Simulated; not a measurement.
# NbH (I4/mmm): phonon inputs changed

Wanted: the effect of changed and faulty phonon settings on NbH (I4/mmm).

Method: DFT PBEsol, scalar-relativistic, plane waves, norm-conserving pseudopotentials.

## 1. Set-up

It takes space group I4/mmm (No. 139, tetragonal). The conventional cell has a = 3.166 Å, b = 3.166 Å, c = 3.930 Å, α = 90.00°, β = 90.00°, γ = 90.00°. Nearest to Nb lie 6 H at 1.97 to 2.24 Å. H has 6 Nb at 1.97 to 2.24 Å nearest. Farther neighbours are not listed.

## 2. Zone-centre response

The cell comes from relaxations at this level that are not shown. The zone centre comes first: it holds the modes that light can see, as far as symmetry allows. No field response is asked, since the mesh shows no gap.

Contents of input.yaml:

```yaml
crystal:
  lattice:
    - [-1.5831013608, 1.5831013608, 1.9651695099]
    - [1.5831013608, -1.5831013608, 1.9651695099]
    - [1.5831013608, 1.5831013608, -1.9651695099]
  atoms:
    - { symbol: Nb, position: [0.0, 0.0, 0.0] }
    - { symbol: H, position: [0.5, 0.5, 0.0] }
kpoints:
  mp_grid: { grid: [16, 16, 16] }
hamiltonian:
  xc: pbesol
  pseudopotentials: { kind: nc }
scf:
  occupations: { method: methfessel_paxton, width: 0.15 }
output:
  eigenvalues: true
phonons:
  method: dfpt
```

Started as:

```
dft run input.yaml --threads 4 --pin off --max-ram 7168MiB --backend cpu --events-out ev --progress --plain --runs-dir out
```

Numbers of over 12 decimals in the logs are rounded to 6 here.

What it wrote:

```text
zone centre: on kpoints.mp_grid the ground state, and the responses unless they are solved on pairs of k-points, stand on 621 of the mesh's 4096 k-points, reduced under 8 symmetry operations, with k and −k counted as one. Each operation leaves every solved displacement unchanged or reverses it
Engine: dft, aarch64-unknown-linux-gnu
Pseudopotentials: kind: nc
Pseudopotential: Nb, nc, valence charge 13, recommended cutoff 1115.666836 eV (normal), Nb.nc.paw (PseudoDojo's, or run here from an input of PseudoDojo's: the run reads no file of this project's for it)
Pseudopotential: H, nc, valence charge 1, recommended cutoff 979.609905 eV (normal), H.nc.paw (PseudoDojo's, or run here from an input of PseudoDojo's: the run reads no file of this project's for it)
Functional definition: PBEsol
  exchange = pbesol_x
  correlation = pbesol_c
Crystal: 2 atoms, lattice volume = 19.701 Å³
Basis set: ecut = 1115.666836 eV, 1659 PW (Γ), exchange–correlation on 72×72×72 points (8 copies of the dense FFT grid, shifted against one another)
Bands: 11, of which v1, the nominal top of the filled ones, is band 7 counted from 1 (6 counted from 0)
Symmetry: 16 space group operations
k-points: 621 of 4096 (irreducible under 8 space group operations)
Non-local potential: Nb, projectors of the file, l = 0: 2, l = 1: 2, l = 2: 2
Non-local potential: H, projectors of the file, l = 0: 2, l = 1: 1
Initial density: superposition of atomic densities (chi_scale 0.1, normalization cell, long waves kept (reshape's long-wave potential 0.00 eV rms))
Initial wavefunctions: pseudopotential atomic-orbital guess
Functional: x = pbesol(κ = 0.804, μ = 0.123457), c = pbesol(β = 0.046)
SCF iter   1: F=—  HF=-1710.868377 eV  |F-HF|=—  |Δ(HF+E_count)|=         —  Δρ=1.01e-1  dr2=2.23e0  ethr=3.10e-3  ⟨swp⟩=5.8  Hψ=48042  notcnv=0
preconditioner: auto → none  [metal: Δε(μ)=0.017 eV  Ē_g=8.238 eV  σ=0.150 eV  W_gap=0.10  n_scr=8 (ndim 8)  ℏωp=20.5 eV  f_vac=0.000  D(μ)=1.02/eV (n_scr^D=12)  sad-step TF]
SCF iter   2: F=—  HF=-1710.227690 eV  |F-HF|=—  |Δ(HF+E_count)|=   6.41e-1  S|Δr|=    0.00e0  Δρ=5.35e-2  dr2=6.16e-1  ethr=3.10e-3  ⟨swp⟩=3.7  Hψ=17992  notcnv=0  defer=21
SCF iter   3: F=—  HF=-1709.998643 eV  |F-HF|=—  |Δ(HF+E_count)|=   2.29e-1  S|Δr|=    0.00e0  Δρ=4.72e-3  dr2=1.61e-3  ethr=3.10e-3  ⟨swp⟩=4.0  Hψ=14714  notcnv=0  defer=25
SCF iter   4: F=—  HF=-1709.999156 eV  |F-HF|=—  |Δ(HF+E_count)|=   5.12e-4  S|Δr|=    0.00e0  Δρ=7.30e-4  dr2=7.17e-5  ethr=1.15e-5  ⟨swp⟩=2.2  Hψ=15130  notcnv=0  defer=19
SCF iter   5: F=—  HF=-1709.999128 eV  |F-HF|=—  |Δ(HF+E_count)|=   2.83e-5  S|Δr|=    0.00e0  Δρ=1.79e-4  dr2=1.48e-6  ethr=5.12e-7  ⟨swp⟩=2.6  Hψ=10830  notcnv=0  defer=19
SCF iter   6: F=—  HF=-1709.999129 eV  |F-HF|=—  |Δ(HF+E_count)|=   1.88e-6  S|Δr|=    0.00e0  Δρ=2.20e-5  dr2=5.42e-8  ethr=1.06e-8  ⟨swp⟩=2.6  Hψ=11385  notcnv=0  defer=19
SCF iter   7: F=—  HF=-1709.999129 eV  |F-HF|=—  |Δ(HF+E_count)|=   1.73e-8  S|Δr|=    0.00e0  Δρ=1.65e-6  dr2=1.98e-10  ethr=3.87e-10  ⟨swp⟩=2.2  Hψ=10760  notcnv=0  defer=19
SCF iter   8: F=-1709.999129 eV  HF=-1709.999129 eV  |F-HF|=2.27e-12  |Δ(HF+E_count)|=  1.14e-12  S|Δr|=    0.00e0  Δρ=1.56e-7  dr2=3.26e-12  ethr=1.00e-12  ⟨swp⟩=10.3  Hψ=49275  notcnv=0
SCF 1 converged in 8 iterations: F = -1709.999129 eV  dr2 = 3.26e-12
DFPT response loops at Γ: preconditioner auto → Kerker (q_TF=auto, 2.577 Å⁻¹) (partly filled bands, converged f_vac=0.000); β = 1.00, the filter's whole step (`scf.mixing.beta` (0.50) is not read by the response loops under this deck's `scf.mixing.preconditioner`; to damp them name `kerker` or `kerker_dos`, under which they read `scf.mixing.beta`, and type it under 1.00, their step now; both keys bind the ground state too); Broyden in place of MSR1
SCF converged after 8 iterations
Stability not checked: this state was not tested for a lower state beside it, because cold or Methfessel-Paxton smearing, or corrected tetrahedra, fill the levels in a way that the test cannot read (fill_not_monotonic; see scf.lower_state_search)
Free energy (F): -1709.999129 eV
Harris-Foulkes:  -1709.999129 eV  (|F-HF|=2.27e-12)
Internal energy: -1709.998293 eV  (E = F + TS)
E sigma→0 (E₀):  -1709.998920 eV
Entropy (-TS):   -0.000837 eV (-0.418 meV/atom)
Fermi energy:    17.762814 eV
--- Per-component energies (eV) ---
  E_band       = -68.662119
  E_kinetic    = 509.856071
  E_local      = -915.016052  (includes V_loc(G=0)·N_el)
  E_nonlocal   = 209.362754
  E_hartree    = 204.586401
  E_xc         = -363.796215
  E_vxc        = -282.037651  (∫ρ·V_xc dr)
  E_ewald      = -1354.991251
  E_smearing   = -0.000837  (= −TS)
  E_closure    = -0.000000  (closes the sum)
  Σ components = -1709.999129   (vs F -1709.999129, Δ=0.00e0)
--- Band table (eV; the first three rows and the last of 621) ---
  k-point 0: bands = [... 3 lower, -12.7402, 7.9898, 17.0291, 17.0291, 18.3946, 18.7659, 19.7125, 27.9852]
  k-point 1: bands = [... 3 lower, -12.7477, 8.1315, 16.8837, 17.1656, 18.4594, 18.6060, 19.5992, 27.5403]
  k-point 2: bands = [... 3 lower, -12.7690, 8.5194, 16.4991, 17.5697, 18.0024, 18.6566, 19.5851, 27.1317]
  k-point 620: bands = [... 3 lower, -13.2770, 9.3612, 13.9241, 21.5885, 21.6410, 22.3247, 22.3247, 25.6910]
--- Phonons (Γ-DFPT): 4 representative perturbations + reference, on 621 of 4096 k-points (Σ response iterations 12) ---
  k mesh reduced under 8 symmetry operations, with k and −k counted as one. Each operation leaves every solved displacement unchanged or reverses it
  ASR residual: 3.259e-4 → 0.000e0 eV/Å²; symmetrization residual: 2.578e-6 eV/Å²
  ASR residual per site (eV/Å²): 3.26e-4 2.91e-5
  Γ frequencies (cm⁻¹): 0.00 0.00 0.00 259.14 259.14 1606.76
  non-analytic LO–TO correction: not included (Born effective charges unavailable; polar crystals: no LO–TO splitting at Γ)
```

Wall time 1.8 min (4 threads of Arm Neoverse N1, shared host); peak memory 1.4 GiB; 6 min of CPU time.

Numbers from this step:

```yaml
volume_per_atom: 9.850 Å³
gap_on_the_k_mesh: 0 eV
sum_rule_residual_before_enforcement: 3.26e-4 eV/Å²
point_group: 4/mmm
highest_optical_mode_at_the_zone_centre_no_lo_to_term: 1607 cm⁻¹
lowest_optical_zone_centre_mode: 259.1 cm⁻¹
```

Patterns of degenerate modes are one choice out of their space. The modes at Γ (shares of kinetic energy by element, %):

| mode | frequency (cm⁻¹) | symmetry | Nb % | H % |
| --- | --- | --- | --- | --- |
| 1 | 0.0 | acoustic | 99 | 1 |
| 2 | 0.0 | acoustic | 99 | 1 |
| 3 | 0.0 | acoustic | 99 | 1 |
| 4 | 259.1 | Eu | 1 | 99 |
| 5 | 259.1 | Eu | 1 | 99 |
| 6 | 1606.8 | A2u | 1 | 99 |

Displacements in mode 4 (259.1 cm⁻¹), the largest set to 1:
```
Nb1 -0.01  0.00  0.00
H2   1.00  0.00  0.00
```

Displacements in mode 6 (1606.8 cm⁻¹), the largest set to 1:
```
Nb1  0.00  0.00 -0.01
H2   0.00  0.00  1.00
```

Before it was imposed, the acoustic sum rule was missed by 3.3e-4 eV/Å². Small misses are needed for a sound result but don't prove that mesh and cutoff are converged. The lowest optical mode is real, 259 cm⁻¹.

## 3. Phonons on a q mesh

Stability and thermal properties need the whole zone. Linear response on a 2×2×2 q mesh gives force constants as far as a supercell of that size would.

input.yaml, the sections that differ from step 2:

```yaml
phonons:
  method: dfpt
  qmesh: [2, 2, 2]
  temperatures: { t_max: 1000, t_step: 50 }
  qpath:
    path:
      - [[0.0, 0.0, 0.0], [0.0, 0.0, 0.5], [0.25, 0.25, 0.25], [0.0, 0.5, 0.0], [0.0, 0.0, 0.0], [0.5, 0.5, -0.5], [0.41223981, 0.58776019, -0.41223981]]
      - [[-0.41223981, 0.41223981, 0.41223981], [0.0, 0.0, 0.0]]
      - [[0.0, 0.0, 0.5], [-0.32447961, 0.32447961, 0.5]]
      - [[0.5, 0.5, -0.32447961], [0.5, 0.5, -0.5]]
    npoints: 10
# crystal, kpoints, hamiltonian, scf, output: as in step 2
```

What it wrote:

```text
[...]
Crystal: 2 atoms, lattice volume = 19.701 Å³
Basis set: ecut = 1115.666836 eV, 1659 PW (Γ), exchange–correlation on 72×72×72 points (8 copies of the dense FFT grid, shifted against one another)
Bands: 11, of which v1, the nominal top of the filled ones, is band 7 counted from 1 (6 counted from 0)
Symmetry: 16 space group operations
k-points: 349 of 4096
[...]
SCF iter   1: F=—  HF=-1710.868605 eV  |F-HF|=—  |Δ(HF+E_count)|=         —  Δρ=1.01e-1  dr2=2.23e0  ethr=3.10e-3  ⟨swp⟩=5.9  Hψ=27027  notcnv=0
[...]
SCF iter   8: F=-1709.999129 eV  HF=-1709.999129 eV  |F-HF|=2.96e-12  |Δ(HF+E_count)|=  8.64e-12  S|Δr|=    0.00e0  Δρ=1.66e-7  dr2=3.97e-12  ethr=1.00e-12  ⟨swp⟩=10.4  Hψ=27680  notcnv=0
SCF 1 converged in 8 iterations: F = -1709.999129 eV  dr2 = 3.97e-12
[...]
iter 1 solved again at ethr=5.29e-9 eV; its pass at ethr=3.10e-3 eV (dr2=7.41e-7 eV) is discarded
SCF iter   1: F=—  HF=-1709.999130 eV  |F-HF|=—  |Δ(HF+E_count)|=         —  Δρ=1.89e-7  dr2=5.65e-12  ethr=5.29e-9  ⟨swp⟩=5.9  Hψ=45115  notcnv=0
eigensolver tolerance schedule: the retry pair's looser diagonalisation over-reported the residual by 131147.79 of it (diagonalisation noise at 0.29 of the residual, at the tolerance the schedule requests for it); recorded, not acted on — ethr = c·dr2/N_el stays at c = 1.0e-1
[...]
SCF iter   2: F=-1709.999129 eV  HF=-1709.999129 eV  |F-HF|=0.00e0  |Δ(HF+E_count)|=   8.70e-8  S|Δr|=    0.00e0  Δρ=8.05e-8  dr2=3.85e-13  ethr=1.00e-12  ⟨swp⟩=7.9  Hψ=19704  notcnv=0
SCF 2 converged in 2 iterations: F = -1709.999129 eV  dr2 = 3.85e-13
phonons: the bands overlap, so this run is a metal and interpolates without the dipole-dipole term. If the crystal is really an insulator or semiconductor, its LO-TO splitting is missing
NSCF: frozen V_eff on 349 k-points
[...]
DFPT response loops at q = (0, 0, 0) (fractional): preconditioner auto → Kerker (q_TF=auto, 2.577 Å⁻¹) (partly filled bands, converged f_vac=0.000); β = 1.00, the filter's whole step (`scf.mixing.beta` (0.50) is not read by the response loops under this deck's `scf.mixing.preconditioner`; to damp them name `kerker` or `kerker_dos`, under which they read `scf.mixing.beta`, and type it under 1.00, their step now; both keys bind the ground state too); Broyden in place of MSR1
[...]
SCF converged after 8 iterations
[...]
Free energy (F): -1709.999129 eV
[...]
Internal energy: -1709.998293 eV  (E = F + TS)
E sigma→0 (E₀):  -1709.998920 eV
Entropy (-TS):   -0.000837 eV (-0.418 meV/atom)
Fermi energy:    17.762814 eV
[...]
--- Band table (eV; the first three rows and the last of 349) ---
  k-point 0: bands = [... 3 lower, -12.7402, 7.9898, 17.0291, 17.0291, 18.3946, 18.7659, 19.7125, 27.9852]
  k-point 1: bands = [... 3 lower, -12.7477, 8.1315, 16.8837, 17.1656, 18.4594, 18.6060, 19.5992, 27.5403]
  k-point 2: bands = [... 3 lower, -12.7690, 8.5194, 16.4991, 17.5697, 18.0024, 18.6566, 19.5851, 27.1317]
  k-point 348: bands = [... 3 lower, -13.2770, 9.3612, 13.9241, 21.5885, 21.6410, 22.3247, 22.3247, 25.6910]
--- Phonons (Γ-DFPT): 4 representative perturbations + reference (Σ response iterations 11) ---
  ASR residual: 4.267e-4 → 0.000e0 eV/Å²; symmetrization residual: 7.331e-7 eV/Å²
  ASR residual per site (eV/Å²): 4.27e-4 2.35e-5
  Γ frequencies (cm⁻¹): 0.00 0.00 0.00 259.14 259.14 1606.76
--- Phonons (arbitrary-q DFPT): 4 irreducible q on the 2×2×2 mesh ---
  q = [0.0000, 0.0000, 0.0000] (star 1, of the zone-centre solve; hermiticity 1.55e-7, symmetrization 2.05e-16): -0.00 -0.00 0.00 259.14 259.14 1606.76
  q = [0.0000, 0.0000, -0.5000] (star 2, 4 solved perturbations in 3438 linear systems a pass and spin channel, the states on 1098 of 4096 k-point pairs; hermiticity 4.85e-8, symmetrization 5.59e-14, the responses' own estimated error 1.3e-5 eV/Å²): 116.54 154.09 240.86 326.79 384.11 1630.66
  q = [0.0000, -0.5000, 0.0000] (star 4, 6 solved perturbations on 1098 of 4096 k-point pairs; hermiticity 2.99e-8, symmetrization 3.85e-14, the responses' own estimated error 1.3e-5 eV/Å²): -126.66 127.29 144.70 201.79 265.56 1678.72
[...]
sum rule: each row above includes the acoustic sum rule's correction from the zone centre's row sums; it moved no ω² by more than (2.52 cm⁻¹)²
  mesh force constants: q→R imaginary residual 1.72e-47; ASR residual 4.267e-4 → 0.000e0 eV/Å²; symmetrization residual 3.553e-15 eV/Å²
  interpolated dispersion: 94 rows × 6 modes
  density of states and harmonic sums: on the 26×26×28 q-mesh, interpolated from the force constants of a 2×2×2 supercell (no non-analytic term)
  largest difference from the sums on the solved wave vectors: F 1.32e-1 eV, S 1.98e-4 and C_V 6.74e-5 eV/K
  zero-point energy: 0.162017 eV/cell   skipped modes (ω ≤ 0): 423, of them read as no rigid motion or as one in doubt: 420 (9.827e-2 modes/cell left out, lowest -126.66 cm⁻¹)   left out of the sums: 1.64e-2 of the cell's modes: C_V's classical limit lies that fraction below 3 k_B per atom; for a crystal, a wire or a layer, F and S can be off by more, and a phonons.interpolated_qmesh denser along its periods is the remedy for the sampling
```

Run time: 6.5 min. Hardware: 4 threads; peak memory 2.1 GiB; 22 min of CPU time.

This step gave:

- sum-rule residual before enforcement: 4.27e-4 eV/Å²
- lowest frequency on the path: -126.7 cm⁻¹
- highest frequency on the path or at a solved wavevector: 1686 cm⁻¹
- lowest mode on the q mesh (acoustic modes at Γ apart): -126.7 cm⁻¹

Frequencies (cm⁻¹) solved at each irreducible wavevector; negative means imaginary. Frequencies by wavevector, by row:

| q in reciprocal lattice units | star | mode 1 | mode 2 | mode 3 | mode 4 | mode 5 | mode 6 |
| --- | --- | --- | --- | --- | --- | --- | --- |
| 0 0 0 | 1 | 0 | 0 | 0 | 259.1 | 259.1 | 1607 |
| 0 0 -0.5 | 2 | 116.5 | 154.1 | 240.9 | 326.8 | 384.1 | 1631 |
| 0 -0.5 0 | 4 | -126.7 | 127.3 | 144.7 | 201.8 | 265.6 | 1679 |
| -0.5 -0.5 -0.5 | 1 | 167.8 | 175.6 | 175.6 | 374 | 374 | 1628 |

Symmetry leaves 4 wavevectors to solve. The lowest mode among them, the acoustic zeros apart, lies at q = (0, -0.5, 0) and is imaginary, 126.7i cm⁻¹, so the energy falls along it.

## 4. Test: a larger cell

The change under test: a larger cell. A larger cell should soften most modes. Against the base run the input also has a cap on SCF iterations.

Changes to input.yaml since step 3:

```diff
@@ -2,5 +2,5 @@
   lattice:
-    - [-1.5831013608, 1.5831013608, 1.9651695099]
-    - [1.5831013608, -1.5831013608, 1.9651695099]
-    - [1.5831013608, 1.5831013608, -1.9651695099]
+    - [-1.6780874424, 1.6780874424, 2.0830796805]
+    - [1.6780874424, -1.6780874424, 2.0830796805]
+    - [1.6780874424, 1.6780874424, -2.0830796805]
   atoms:
@@ -15,2 +15,3 @@
   occupations: { method: methfessel_paxton, width: 0.15 }
+  max_iter: 80
 output:
```

What it wrote:

```text
[...]
Crystal: 2 atoms, lattice volume = 23.464 Å³
Basis set: ecut = 1115.666836 eV, 2011 PW (Γ), exchange–correlation on 72×72×72 points (8 copies of the dense FFT grid, shifted against one another)
Bands: 11, of which v1, the nominal top of the filled ones, is band 7 counted from 1 (6 counted from 0)
Symmetry: 16 space group operations
k-points: 349 of 4096
[...]
SCF iter   1: F=—  HF=-1710.664055 eV  |F-HF|=—  |Δ(HF+E_count)|=         —  Δρ=9.53e-2  dr2=2.72e0  ethr=3.10e-3  ⟨swp⟩=5.7  Hψ=25982  notcnv=0
[...]
SCF iter   8: F=-1709.656410 eV  HF=-1709.656410 eV  |F-HF|=9.09e-13  |Δ(HF+E_count)|=  3.25e-11  S|Δr|=    0.00e0  Δρ=1.76e-7  dr2=2.69e-12  ethr=1.00e-12  ⟨swp⟩=9.3  Hψ=25378  notcnv=0
SCF 1 converged in 8 iterations: F = -1709.656410 eV  dr2 = 2.69e-12
[...]
SCF iter   3: F=-1709.656410 eV  HF=-1709.656410 eV  |F-HF|=4.55e-13  |Δ(HF+E_count)|=  1.14e-12  S|Δr|=    0.00e0  Δρ=2.15e-7  dr2=2.56e-12  ethr=1.00e-12  ⟨swp⟩=1.1  Hψ=9202  notcnv=0
SCF 2 converged in 3 iterations: F = -1709.656410 eV  dr2 = 2.56e-12
[...]
SCF converged after 8 iterations
[...]
Free energy (F): -1709.656410 eV
[...]
Internal energy: -1709.655666 eV  (E = F + TS)
E sigma→0 (E₀):  -1709.656224 eV
Entropy (-TS):   -0.000745 eV (-0.372 meV/atom)
Fermi energy:    14.461686 eV
[...]
--- Band table (eV; the first three rows and the last of 349) ---
  k-point 0: bands = [... 3 lower, -16.4888, 5.5807, 13.9146, 13.9146, 15.0300, 15.2689, 16.0088, 23.2020]
  k-point 1: bands = [... 3 lower, -16.4929, 5.6979, 13.8040, 14.0213, 15.0817, 15.1539, 15.9271, 22.8975]
  k-point 2: bands = [... 3 lower, -16.5044, 6.0256, 13.5078, 14.3374, 14.6980, 15.2388, 15.9153, 22.5210]
  k-point 348: bands = [... 3 lower, -16.7939, 7.3516, 11.4601, 17.4032, 17.4968, 18.0378, 18.0378, 21.3778]
[...]
ASR residual: 3.555e-4 → 0.000e0 eV/Å²; symmetrization residual: 8.699e-7 eV/Å²
  ASR residual per site (eV/Å²): 3.56e-4 4.49e-5
  Γ frequencies (cm⁻¹): -356.62 -356.62 0.00 0.00 0.00 1226.33
--- Phonons (arbitrary-q DFPT): 4 irreducible q on the 2×2×2 mesh ---
[...]
interpolated dispersion: 94 rows × 6 modes
[...]
```

Wall time 6.9 min (4 threads); peak memory 2.4 GiB; 25 min of CPU time.

The run finished. A setting was moved off its sound value on purpose, so it serves as a test and not as the result.

The fault put into the input: a cell 6 % too long on each side.

(Continued in part 2 of 2.)

[Logs are printed without paths, hosts, clocks, repeated set-up lines and the standing remarks that a program may print on its own settings, such as how far it seeks lower states.]

[Hosts, paths, dates, database ids (printed as entryN), source tags and the programs' standing remarks are cut or masked in the printed files.]
